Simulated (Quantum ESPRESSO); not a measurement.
Records of electronic-structure calculations.

```xyz
1
Lattice="-1.622 1.622 1.622 1.622 -1.622 1.622 1.622 1.622 -1.622" Properties=species:S:1:pos:R:3 pbc="T T T" subject="Ta (Im-3m): electron-phonon coupling" method="DFT LDA, scalar-relativistic, plane waves, PseudoDojo norm-conserving pseudopotentials" program="Quantum ESPRESSO 7.5" settings_of_one_run="cutoff 58 Ry, 16×16×16 k-mesh, Marzari-Vanderbilt occupations, smearing width 0.02 Ry, response threshold 1.00e-18, electron phonon on, 4×4×4 q-mesh" notes="These are harmonic frequencies at zero temperature: anharmonic shifts and linewidths and thermal expansion are left out. Spin-orbit coupling is left out, which can matter for the heavy elements here. In a metal the frequencies hang on the k mesh and the smearing, most of all near Kohn anomalies." space_group_after_relaxation="Im-3m" volume_per_atom="17.1 Å³" q_mesh="4×4×4" lowest_mode_on_the_q_mesh_acoustic_ones_at_the_zone_centre_apart="63.8 cm⁻¹" zero_point_energy_per_atom="21.1 meV" heat_capacity_at_300_k="24.3 J/(mol atoms K)" vibrational_entropy_at_300_k="41.9 J/(mol atoms K)" coupling_constant_for_broadenings_of_0p01_to_0p04_ry="1.1 to 1.2" logarithmic_mean_frequency_over_the_same_range="125 to 126 K" imaginary_modes_on_the_q_mesh="none"
Ta    0.000    0.000    0.000
```

Wall times in the study that this comes from, which may hold more runs than are used here (LDA, Ta, 1 atom), on shared hosts:

| program | run | k-mesh | cutoff | q-mesh | hardware | runs | wall time |
| --- | --- | --- | --- | --- | --- | --- | --- |
| Quantum ESPRESSO's pw.x | SCF | 8×8×8 | 58 Ry | – | 4 MPI ranks of Arm Neoverse V1 | 1 | 1.7 s |
| Quantum ESPRESSO's pw.x | cell relaxation | 16×16×16 | 70 Ry | – | 4 MPI ranks of Arm Neoverse V1 | 1 | 24 s |
| Quantum ESPRESSO's pw.x | SCF | 16×16×16 | 58 Ry | – | 4 MPI ranks of Arm Neoverse V1 | 2 | 4.6 s each |
| Quantum ESPRESSO's pw.x | SCF | 32×32×32 | 58 Ry | – | 4 MPI ranks of Arm Neoverse V1 | 1 | 20 s |
| Quantum ESPRESSO's ph.x | phonons by linear response | 16×16×16 | 58 Ry | 4×4×4 | 4 MPI ranks of Arm Neoverse V1 | 1 | 24 min |
| Quantum ESPRESSO's q2r.x | real-space force constants | 16×16×16 | 58 Ry | 4×4×4 | 1 thread of Arm Neoverse V1 | 1 | 0.47 s |
| Quantum ESPRESSO's matdyn.x | phonon dispersion | 16×16×16 | 58 Ry | 4×4×4 | 1 thread of Arm Neoverse V1 | 1 | 0.46 s |
| Quantum ESPRESSO's matdyn.x | phonon density of states, Eliashberg function | 16×16×16 | 58 Ry | 4×4×4 | 1 thread of Arm Neoverse V1 | 1 | 31 s |

Each time is that of one step. Some steps read the files of earlier runs, which need not all be listed here.

[Host names and launcher messages were left out of these logs when they were recorded.]

[Logs are printed without paths, hosts, clocks, repeated set-up lines and the standing remarks that a program may print on its own settings, such as how far it seeks lower states.]

[Hosts, paths, dates, database ids (printed as entryN), source tags and the programs' standing remarks are cut or masked in the printed files.]
